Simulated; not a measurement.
# The (100) face of CsCl-type HfRu (6-atom slab): surface electronic structure

Wanted: the bands by layer, the work function or ionisation potential, and valence spectra of the (100) face of CsCl-type HfRu (6-atom slab). Spin–orbit coupling is left out of the bands unless a step names it.

Calculated with an electronic-structure code; DFT, PBEsol, plane-wave PAW, default files, scalar-relativistic, in the first sound run; inputs show where later runs differ.

### Step 1. The starting structure

Symmetry: Pm-3m, No. 221, cubic system. The conventional cell has a = 3.233 Å, b = 3.233 Å, c = 3.233 Å, α = 90.00°, β = 90.00°, γ = 90.00°. Hf has 8 Ru at 2.80 Å nearest. Ru has 8 Hf at 2.80 Å nearest. Farther neighbours are not listed.

### Step 2. The crystal that the slab is cut from

The crystal itself, as given and without relaxation, is the reference for what the surface changes.

Contents of input.yaml:

```yaml
crystal:
  lattice:
    - [3.233, 0.0, 0.0]
    - [0.0, 3.233, 0.0]
    - [0.0, 0.0, 3.233]
  atoms:
    - { symbol: Hf, position: [0.0, 0.0, 0.0] }
    - { symbol: Ru, position: [0.5, 0.5, 0.5] }
kpoints:
  mp_grid: { grid: [8, 8, 8] }
scf:
  occupations: { method: fermi_dirac, width: 0.05 }
  n_extra_bands: 4
hamiltonian:
  xc: pbesol
  pseudopotentials: { kind: paw }
output:
  forces: true
  stress: true
```

Run with:

```bash
$ dft run input.yaml --threads 4 --pin off --max-ram 14336MiB --backend cpu --events-out ev --progress --plain --runs-dir out
```

Numbers of over 12 decimals in the logs are rounded to 6 here.

What it wrote:

```text
scf.n_extra_bands = 4 over 21 filled bands (N_el = 42.0): the run solves 25 bands
Engine: dft, aarch64-unknown-linux-gnu
Pseudopotentials: kind: paw
Pseudopotential: Hf, paw, valence charge 26, recommended cutoff 420 eV (normal), Hf.paw
Pseudopotential: Ru, paw, valence charge 16, recommended cutoff 420 eV (normal), Ru.paw
Functional definition: PBEsol
  exchange = pbesol_x
  correlation = pbesol_c
Crystal: 2 atoms, lattice volume = 33.792 Å³
Basis set: ecut = 420 eV, 691 PW (Γ), exchange–correlation on 48×48×48 points (8 copies of the dense FFT grid, shifted against one another)
Bands: 25, of which v1, the nominal top of the filled ones, is band 21 counted from 1 (20 counted from 0)
Symmetry: 48 space group operations
Space group: Pm-3m (ITA 221), of the structure as read, at distance tolerance 3.2e-5 Å
k-points: 35 of 512
Non-local potential: Hf, projectors of the file, l = 0: 3, l = 1: 2, l = 2: 2, l = 3: 3
Non-local potential: Ru, projectors of the file, l = 0: 3, l = 1: 2, l = 2: 2, l = 3: 1
PAW form: soft (Blöchl's): semilocal exchange-correlation on the pseudo side does not see the compensation charge
PAW frozen core: Hf, regenerated for the run's functional, and the local potential with it (the file was generated under x = pbe(κ = 0.804, μ = 0.219515), c = pbe(β = 0.066725))
PAW frozen core: Ru, regenerated for the run's functional, and the local potential with it (the file was generated under x = pbe(κ = 0.804, μ = 0.219515), c = pbe(β = 0.066725))
PAW one-centre angular grid: Hf, 590 points (default); XC on 64 Gauss nodes
PAW one-centre angular grid: Ru, 590 points (default); XC on 64 Gauss nodes
Initial density: superposition of atomic densities (neutral atoms: chi_scale 0, normalization atom), corrected by the library's trained network
Initial wavefunctions: pseudopotential atomic-orbital guess
Functional: x = pbesol(κ = 0.804, μ = 0.123457), c = pbesol(β = 0.046)
SCF iter   1: F=—  HF=-21416.045924 eV  |F-HF|=—  |Δ(HF+E_count)|=         —  Δρ=1.74e-2  dr2=1.80e-1  ethr=1.77e-3  ⟨swp⟩=5.6  Hψ=3423  notcnv=0
preconditioner: auto → Resta (q_TF=auto, 2.829 Å⁻¹)  ε∞=7.4  [insulator: Δε(μ)=0.204 eV  Ē_g=14.321 eV  σ=0.050 eV  W_gap=0.60  n_scr=18 (ndim 8)  ℏωp=36.1 eV  f_vac=0.000  D(μ)=0.65/eV (n_scr^D=0)  ε∞_Penn≈7.4]
SCF iter   2: F=—  HF=-21416.028884 eV  |F-HF|=—  |Δ(HF+E_count)|=   1.70e-2  Δρ=7.09e-3  dr2=3.45e-2  ethr=4.28e-4  ⟨swp⟩=1.9  Hψ=1222  notcnv=0
preconditioner: auto → Kerker (q_TF=auto, 2.829 Å⁻¹)  [metal: Δε(μ)=0.026 eV  Ē_g=14.307 eV  σ=0.050 eV  W_gap=0.13  n_scr=18 (ndim 8)  ℏωp=36.1 eV  f_vac=0.000  D(μ)=0.69/eV (n_scr^D=0)]
SCF iter   3: F=—  HF=-21416.024731 eV  |F-HF|=—  |Δ(HF+E_count)|=   4.15e-3  Δρ=1.48e-3  dr2=8.91e-4  ethr=8.21e-5  ⟨swp⟩=2.0  Hψ=1014  notcnv=0
SCF iter   4: F=—  HF=-21416.024607 eV  |F-HF|=—  |Δ(HF+E_count)|=   1.24e-4  Δρ=4.42e-4  dr2=9.01e-5  ethr=2.12e-6  ⟨swp⟩=2.0  Hψ=1524  notcnv=0
SCF iter   5: F=—  HF=-21416.024464 eV  |F-HF|=—  |Δ(HF+E_count)|=   1.43e-4  Δρ=2.34e-4  dr2=6.74e-6  ethr=2.15e-7  ⟨swp⟩=2.1  Hψ=1589  notcnv=0
SCF iter   6: F=—  HF=-21416.024448 eV  |F-HF|=—  |Δ(HF+E_count)|=   1.57e-5  Δρ=7.49e-5  dr2=1.89e-6  ethr=1.61e-8  ⟨swp⟩=2.0  Hψ=1594  notcnv=0
SCF iter   7: F=—  HF=-21416.024448 eV  |F-HF|=—  |Δ(HF+E_count)|=   3.39e-7  Δρ=2.35e-5  dr2=1.24e-7  ethr=4.51e-9  ⟨swp⟩=2.8  Hψ=1521  notcnv=0
SCF iter   8: F=-21416.024448 eV  HF=-21416.024448 eV  |F-HF|=3.01e-9  |Δ(HF+E_count)|=   1.18e-8  Δρ=3.25e-6  dr2=1.16e-9  ethr=2.38e-10  ⟨swp⟩=4.3  Hψ=3079  notcnv=0
SCF 1 converged in 8 iterations: F = -21416.024448 eV  dr2 = 1.16e-9
  greatest PAW one-centre occupation: 0.999 electrons in one spin orbital (limit 2), on the Ru atom at site 1 (counted from 0), in its partial waves of l = 0
SCF converged after 8 iterations
Free energy (F): -21416.024448 eV
Harris-Foulkes:  -21416.024448 eV  (|F-HF|=3.01e-9)
Internal energy: -21416.018275 eV  (E = F + TS)
E sigma→0 (E₀):  -21416.021362 eV
Entropy (-TS):   -0.006173 eV (-3.086 meV/atom)
Fermi energy:    22.660781 eV
--- Per-component energies (eV) ---
  E_band       = 40.805638
  E_kinetic    = 940.726053
  E_local      = -6093.836697  (includes V_loc(G=0)·N_el)
  E_nonlocal   = -892.365158
  E_hartree    = 2699.194451
  E_xc         = -488.228645
  E_vxc        = -505.915300  (∫ρ·V_xc dr)
  E_paw        = -10208.211602  (= ΣΔE_a)
  E_vpaw       = 1193.808942  (= ΣTr[D̂ρ^β])
  E_aug_tail   = -0.000190  (compensation charges beyond the density's cutoff)
  E_ewald      = -7374.800875
  E_core_change = 1.504388  (= ΣΔE_core)
  E_smearing   = -0.006173  (= −TS)
  E_closure    = 0.000000  (closes the sum)
  Σ components = -21416.024448   (vs F -21416.024448, Δ=0.00e0)
--- Forces (eV/Å), atoms counted from 1 ---
  atom   1  Hf    -0.00000000     0.00000000     0.00000000
  atom   2  Ru     0.00000000    -0.00000000     0.00000000
  max |Σ_I F_I| component: 4.79e-29 eV/Å
--- Stress (GPa, compression-positive) ---
       -4.572426       0.000000       0.000000
        0.000000      -4.572426       0.000000
        0.000000       0.000000      -4.572426
  P = ⅓ Tr σ = -4.5724 GPa (-45.724 kbar)
```

Elapsed: 0.66 s, on 4 threads of Arm Neoverse V2, shared host; peak memory 0.33 GiB; 1.9 s of CPU time.

The column dr2 measures how far the density is from self-consistency, as an energy; F and HF (Harris–Foulkes) agree once it is small.

This step gave:

```yaml
free_energy: -21416.0244 eV
energy_at_zero_smearing: -21416.0214 eV
smearing_term_ts: 0.006173 eV
fermi_energy: 22.66 eV
symmetry_operations: 48
pressure: -4.572 GPa
```

At this lattice the functional leaves a pressure of -4.6 GPa, which narrows the bands against the functional's own equilibrium.

The run ends at a pressure of -4.57 GPa.

### Step 3. Relaxing the atoms

System of this step: HfRu. The cell holds 6 atoms: 3 Hf and 3 Ru. Cell: a = 3.233 Å, b = 3.233 Å, c = 22.082 Å, α = 90.0°, β = 90.0°, γ = 90.0°. It derives from HfRu. How the cell was made: stoichiometric; faces unlike. Regions: L1, 1 atom (1 Hf); L2, 1 atom (1 Ru); L3, 1 atom (1 Hf); mid, 1 atom (1 Ru); rest, 2 atoms (1 Hf and 1 Ru). Vacuum lies along c.

Levels and vacuum steps follow bond lengths, so the atoms are relaxed first. 2 atoms are held to stand for the bulk. A dipole correction cancels the field between unlike faces.

Contents of input.yaml:

```yaml
crystal:
  lattice:
    - [3.233, 0.0, 0.0]
    - [0.0, 3.233, 0.0]
    - [0.0, 0.0, 22.0825]
  atoms:
    - { symbol: Hf, position: [1.0, 1.0, 0.683006906] }
    - { symbol: Ru, position: [0.5, 0.5, 0.609804144] }
    - { symbol: Hf, position: [1.0, 1.0, 0.536601381] }
    - { symbol: Ru, position: [0.5, 0.5, 0.463398619] }
    - { symbol: Hf, position: [1.0, 1.0, 0.390195856] }
    - { symbol: Ru, position: [0.5, 0.5, 0.316993094] }
kpoints:
  mp_grid: { grid: [10, 10, 1] }
scf:
  occupations: { method: fermi_dirac, width: 0.05 }
  n_extra_bands: 8
hamiltonian:
  xc: pbesol
  pseudopotentials: { kind: paw }
output:
  forces: true
  write_potential: true
  volumetric_format: []
efield:
  axis: 3
  dipole_correction: true
relax:
  f_tol: 0.03
  max_steps: 45
  constraints: [{ sites: [4, 5] }]
```

What it wrote:

```text
[...]
Crystal: 6 atoms, lattice volume = 230.813 Å³
Basis set: ecut = 420 eV, 4513 PW (Γ), exchange–correlation on 48×48×300 points (8 copies of the dense FFT grid, shifted against one another)
Bands: 71, of which v1, the nominal top of the filled ones, is band 63 counted from 1 (62 counted from 0)
Symmetry: 8 space group operations
[...]
k-points: 21 of 100
[...]
SCF iter   1: F=—  HF=-64243.549924 eV  |F-HF|=—  |Δ(HF+E_count)|=         —  Δρ=1.63e-2  dr2=5.33e0  ethr=1.77e-3  p=0.024 e·Å  D=1.88e-2 V/Å  ΔV_dip=-0.41 eV  dr2_dipole=3.49e0  V_vac-E_F(+/−)=4.09/4.49 eV  ⟨swp⟩=6.0  Hψ=4930  notcnv=0
efield: sawtooth ramp at fractional position 0.9500 (placed from the atoms, in the widest stretch of the axis that holds none; the zero of the levels goes with the place), width 0.1000; the density the first Hamiltonian is built on has a dipole p = 0.024 e·Å; the dipole correction subtracts the counter field D = 1.88e-2 V/Å, which shifts the + side's vacuum level by -0.41 eV against the − side's; the planar-averaged density in the ramp window peaks in size at 1.1e-4 e/Å³
[...]
SCF iter   2: F=—  HF=-64243.875329 eV  |F-HF|=—  |Δ(HF+E_count)|=   3.25e-1  Δρ=2.88e-2  dr2=5.14e0  ethr=1.77e-3  p=-0.019 e·Å  D=-1.46e-2 V/Å  ΔV_dip=0.32 eV  dr2_dipole=3.34e-1  V_vac-E_F(+/−)=4.20/3.87 eV  ⟨swp⟩=2.5  Hψ=2527  notcnv=0
[...]
SCF iter   8: F=-64243.393635 eV  HF=-64243.393641 eV  |F-HF|=5.85e-6  |Δ(HF+E_count)|=   3.52e-6  Δρ=3.59e-5  dr2=8.61e-6  ethr=1.79e-8  p=-0.008 e·Å  D=-6.46e-3 V/Å  ΔV_dip=0.14 eV  dr2_dipole=1.28e-6  V_vac-E_F(+/−)=4.27/4.13 eV  ⟨swp⟩=12.9  Hψ=16747  notcnv=0
WARN: efield: at this solve's end the planar-averaged density reaches 4.71e-5 e/Å³ inside the ramp window [0.9047, 0.0953] (bound 1e-5 e/Å³); the window's nearer edge stands 4.90 Å from this solve's nearest atom along the axis. Its work functions, free energy, forces, stress, dipole, levels and responses can be off, and this figure does not tell by how much. A short vacuum, a low `basis.ecutwfc` or `basis.ecutrho_ratio` and negative occupations (`scf.occupations.method`) can put density there. See the manual's quickstart, § The vacuum guard
SCF 1 converged in 8 iterations: F = -64243.393635 eV  dr2 = 8.61e-6
[...]
relax step   1: F+E_penalty+E_count = -64243.39363491 eV  Δ(F+E_penalty+E_count) = +0.000e0 eV  max|allowed force component| = 1.104e0 eV/Å  Δτ_max = 0.0000 Å  (8 SCF iters, dr2 threshold 2.25e-5 eV, accepted)
[...]
iter 1 solved again at ethr=5.04e-4 eV; its pass at ethr=3.10e-3 eV (dr2=6.35e-1 eV) is discarded
SCF iter   1: F=—  HF=-64243.491865 eV  |F-HF|=—  |Δ(HF+E_count)|=         —  Δρ=1.07e-2  dr2=6.80e-1  ethr=5.04e-4  p=-0.008 e·Å  D=-6.46e-3 V/Å  ΔV_dip=0.14 eV  dr2_dipole=2.86e-2  V_vac-E_F(+/−)=4.28/4.14 eV  ⟨swp⟩=1.3  Hψ=4873  notcnv=0
efield: sawtooth ramp at fractional position 0.9500 (handed on by an earlier solve), width 0.1000; the density the first Hamiltonian is built on has a dipole p = -0.008 e·Å; the dipole correction subtracts the counter field D = -6.46e-3 V/Å, which shifts the + side's vacuum level by +0.14 eV against the − side's; the planar-averaged density in the ramp window peaks in size at 3.7e-5 e/Å³
[...]
SCF iter   2: F=—  HF=-64243.456299 eV  |F-HF|=—  |Δ(HF+E_count)|=   3.56e-2  Δρ=5.74e-3  dr2=1.62e-1  ethr=5.04e-4  p=0.000 e·Å  D=2.66e-4 V/Å  ΔV_dip=-0.01 eV  dr2_dipole=1.97e-2  V_vac-E_F(+/−)=4.12/4.13 eV  ⟨swp⟩=2.9  Hψ=2040  notcnv=0
[...]
SCF iter   7: F=-64243.445929 eV  HF=-64243.445948 eV  |F-HF|=1.90e-5  |Δ(HF+E_count)|=   1.74e-5  Δρ=5.80e-5  dr2=2.38e-5  ethr=6.05e-8  p=0.002 e·Å  D=1.72e-3 V/Å  ΔV_dip=-0.04 eV  dr2_dipole=6.66e-6  V_vac-E_F(+/−)=4.10/4.14 eV  ⟨swp⟩=11.7  Hψ=16331  notcnv=0
[...]
SCF 2 converged in 7 iterations: F = -64243.445929 eV  dr2 = 2.38e-5
relax step   2: F+E_penalty+E_count = -64243.44592877 eV  Δ(F+E_penalty+E_count) = -5.229e-2 eV  max|allowed force component| = 8.526e-1 eV/Å  Δτ_max = 0.1903 Å  (7 SCF iters, dr2 threshold 7.62e-5 eV, accepted)
SCF iter   1: F=—  HF=-64243.515981 eV  |F-HF|=—  |Δ(HF+E_count)|=         —  Δρ=1.01e-2  dr2=1.06e0  ethr=2.66e-3  p=0.002 e·Å  D=1.72e-3 V/Å  ΔV_dip=-0.04 eV  dr2_dipole=5.20e-1  V_vac-E_F(+/−)=4.06/4.10 eV  ⟨swp⟩=4.0  Hψ=2791  notcnv=0  defer=1
[...]
SCF iter   7: F=-64243.482042 eV  HF=-64243.482039 eV  |F-HF|=2.83e-6  |Δ(HF+E_count)|=   3.78e-6  Δρ=3.97e-5  dr2=6.37e-6  ethr=3.61e-8  p=-0.002 e·Å  D=-1.18e-3 V/Å  ΔV_dip=0.03 eV  dr2_dipole=5.52e-7  V_vac-E_F(+/−)=4.15/4.12 eV  ⟨swp⟩=13.0  Hψ=16959  notcnv=0
[...]
SCF 3 converged in 7 iterations: F = -64243.482042 eV  dr2 = 6.37e-6
relax step   3: F+E_penalty+E_count = -64243.48204228 eV  Δ(F+E_penalty+E_count) = -3.611e-2 eV  max|allowed force component| = 3.510e-1 eV/Å  Δτ_max = 0.1043 Å  (7 SCF iters, dr2 threshold 4.54e-5 eV, accepted)
[...]
relax step   4: F+E_penalty+E_count = -64243.48957520 eV  Δ(F+E_penalty+E_count) = -7.533e-3 eV  max|allowed force component| = 1.669e-2 eV/Å  Δτ_max = 0.0427 Å  (6 SCF iters, dr2 threshold 2.09e-5 eV, accepted)
[...]
SCF iter   6: F=-64243.489580 eV  HF=-64243.489580 eV  |F-HF|=3.54e-9  |Δ(HF+E_count)|=   3.76e-9  Δρ=1.22e-6  dr2=7.90e-9  ethr=7.94e-11  p=-0.002 e·Å  D=-1.56e-3 V/Å  ΔV_dip=0.03 eV  dr2_dipole=1.13e-9  V_vac-E_F(+/−)=4.17/4.13 eV  ⟨swp⟩=10.3  Hψ=12057  notcnv=0
[...]
SCF 5 converged in 6 iterations: F = -64243.489580 eV  dr2 = 7.90e-9
relax step   5: F+E_penalty+E_count = -64243.48957987 eV  Δ(F+E_penalty+E_count) = -4.669e-6 eV  max|allowed force component| = 1.631e-2 eV/Å  Δτ_max = 0.0000 Å  (6 SCF iters, accepted)
NSCF: frozen V_eff on 21 k-points
the band table was solved once a step of the walk had ended and its energy, with any forces and stress, was formed, with the checks that follow a solve (6173 applications of the Hamiltonian). They found nothing against the state; the energy, forces and stress were not computed again (output.eigenvalues in the input reference)
WARN: The output density's exchange-correlation potential varies sharply where the density is thin. Do not read a vacuum level from v_tot or v_xc, or from such a field of the output density. On a cell that repeats whose density bears no net charge and no dipole along the vacuum's axis use v_es (v_loc + v_h of the components); under efield.dipole_correction with no amplitude use v_es + v_field, which holds any externa [...]
SCF converged after 6 iterations
Free energy (F): -64243.489580 eV
[...]
Internal energy: -64243.442934 eV  (E = F + TS)
E sigma→0 (E₀):  -64243.466257 eV
Entropy (-TS):   -0.046646 eV (-7.774 meV/atom)
Fermi energy:    7.681958 eV
Dipole field:    D = -0.001605 V/Å  (p = -0.002047 e·Å, saw-weighted, corrected)
Work function:   Φ+ = 4.1661 eV   Φ− = 4.1313 eV
Levels:          The Fermi level and band energies are counted from a zero that moves with the ramp; work functions are not
Vacuum region:   at the solve's end the planar-averaged density reaches 3.50e-5 e/Å³ inside the ramp window [0.9047, 0.0953] (bound 1e-5 e/Å³)
[...]
--- Forces (eV/Å), atoms counted from 1 ---
  atom   1  Hf    -0.00000000     0.00000000     0.01631190
  atom   2  Ru     0.00000000     0.00000000     0.01573039
  atom   3  Hf     0.00000000     0.00000000    -0.00356945
  atom   4  Ru     0.00000000     0.00000000    -0.00220971
  atom   5  Hf    -0.00000000     0.00000000    -2.35364373
  atom   6  Ru     0.00000000     0.00000000     2.32746673
  max |Σ_I F_I| component: 8.61e-5 eV/Å
--- Band table (eV; the first three rows and the last of 21) ---
  k-point 0: bands = [... 59 lower, 6.4586, 7.1096, 7.1857, 7.1857, 7.5509, 7.6765, 7.8122, 8.4530, ... 4 higher]
  k-point 1: bands = [... 59 lower, 6.3073, 7.0003, 7.2151, 7.4064, 7.5782, 7.6724, 7.8792, 8.6198, ... 4 higher]
  k-point 2: bands = [... 59 lower, 6.0908, 6.7497, 7.2181, 7.4079, 7.4459, 8.1203, 8.2271, 8.8854, ... 4 higher]
  k-point 20: bands = [... 59 lower, 7.4626, 7.6135, 7.6135, 7.7944, 7.9246, 8.2271, 8.6644, 8.7612, ... 4 higher]
--- Relaxed structure (5 steps of the walk, 5 accepted, 0 SCFs on fresh bases) ---
  F+E_penalty+E_count = -64243.48957987 eV   max|allowed force component| = 1.631e-2 eV/Å
  atoms:
    - { symbol: Hf, position: [1.000000, 1.000000, 0.675584] }
    - { symbol: Ru, position: [0.500000, 0.500000, 0.609344] }
    - { symbol: Hf, position: [1.000000, 1.000000, 0.534188] }
    - { symbol: Ru, position: [0.500000, 0.500000, 0.463591] }
    - { symbol: Hf, position: [1.000000, 1.000000, 0.390196] }
    - { symbol: Ru, position: [0.500000, 0.500000, 0.316993094] }
```

Wall time 37 s (4 threads); peak memory 0.77 GiB.

Step by step:

```
step  energy less that of the first step (eV)  largest force component (eV/Å)
   1                                   0.0000                          1.1044
   2                                  -0.0523                          0.8526
   3                                  -0.0884                          0.3510
   4                                  -0.0959                          0.0167
   5                                  -0.0959                          0.0163
```

Forces are held to the 8 operations that the run works with; a distortion that breaks them can't arise in this run.

The atoms that moved most (Å):

```
atom     dx     dy      dz  length
 Hf1  0.000  0.000  -0.164   0.164
 Hf3  0.000  0.000  -0.053   0.053
 Ru2  0.000  0.000  -0.010   0.010
```

Final coordinates:

```xyz
6
Lattice="3.2330 0.0000 0.0000 0.0000 3.2330 0.0000 0.0000 0.0000 22.0825" Properties=species:S:1:pos:R:3
Hf    3.2330    3.2330   14.9186
Ru    1.6165    1.6165   13.4558
Hf    3.2330    3.2330   11.7962
Ru    1.6165    1.6165   10.2373
Hf    3.2330    3.2330    8.6165
Ru    1.6165    1.6165    7.0000
```

Numbers from this step:

```
free energy               : -64243.4896 eV
energy at zero smearing   : -64243.4663 eV
smearing term TS          : 0.04665 eV
Fermi energy              : 7.682 eV
symmetry operations       : 8
work function, upper face : 4.165 eV
work function, lower face : 4.132 eV
```

The relaxation ends 16 meV an atom lower, with a largest force component of 0.016 eV/Å on the free atoms.

[end of part 1 of 4]

[Logs are printed without paths, hosts, clocks, repeated set-up lines and the standing remarks that a program may print on its own settings, such as how far it seeks lower states.]

[Hosts, paths, dates, database ids (printed as entryN), source tags and the programs' standing remarks are cut or masked in the printed files.]

[Maps of the electrostatic potential energy from the program leave out the sawtooth potential of an applied field or a dipole correction, so their vacuum need not be flat; work functions include it.]
